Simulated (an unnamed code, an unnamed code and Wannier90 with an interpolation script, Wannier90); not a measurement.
An input for the unnamed code (CaTiO3 (I4/mcm)):

```yaml
crystal:
  lattice:
    - [-2.7492, 2.7492, 3.8914]
    - [2.7492, -2.7492, 3.8914]
    - [2.7492, 2.7492, -3.8914]
  atoms:
    - { symbol: Ca, position: [0.75, 0.25, 0.5] }
    - { symbol: Ca, position: [0.25, 0.75, 0.5] }
    - { symbol: Ti, position: [0.0, 0.0, 0.0] }
    - { symbol: Ti, position: [0.5, 0.5, 0.0] }
    - { symbol: O, position: [0.25, 0.25, 0.0] }
    - { symbol: O, position: [0.75, 0.75, 0.0] }
    - { symbol: O, position: [0.7284, 0.2284, 0.9568] }
    - { symbol: O, position: [0.2284, 0.2716, 0.5] }
    - { symbol: O, position: [0.2716, 0.7716, 0.0432] }
    - { symbol: O, position: [0.7716, 0.7284, 0.5] }
kpoints:
  mp_grid: { grid: [4, 4, 4] }
hamiltonian:
  xc: lda
scf:
  occupations: { method: fixed }
gw:
  n_empty_bands: 490
  ecut_chi: 150.0
  qp_bands: [v24, c6]
  screening: { model: contour_deformation }
```

```sh
dft run input.yaml --threads 8 --pin off --max-ram 18432MiB --backend cpu --events-out ev --progress --plain --runs-dir out
```

How long will it take on 8 threads of Arm Neoverse V2, shared host, and how much memory?

It took 16 min; on shared hardware allow 8.1 min to 33 min. Peak host memory was 3.7 GiB. The sizes that set the cost: 2277 plane waves a state, 13 irreducible k points, 530 bands summed, 531 plane waves in the screening and 8 SCF cycles.

The screening grows as filled bands × empty bands × pairs of k points, times the square of the screening basis for the matrix.

[Paths, hosts, dates, memory and timing lines, banners, echoed tables and standing remarks are left out of the program output.]

[Logs are printed without paths, hosts, clocks, repeated set-up lines and the standing remarks that a program may print on its own settings, such as how far it seeks lower states.]

[Runs of the session that timed out or met a known fault of the program may be left out.]

[Hosts, paths, dates, database ids (printed as entryN), source tags and the programs' standing remarks are cut or masked in the printed files.]
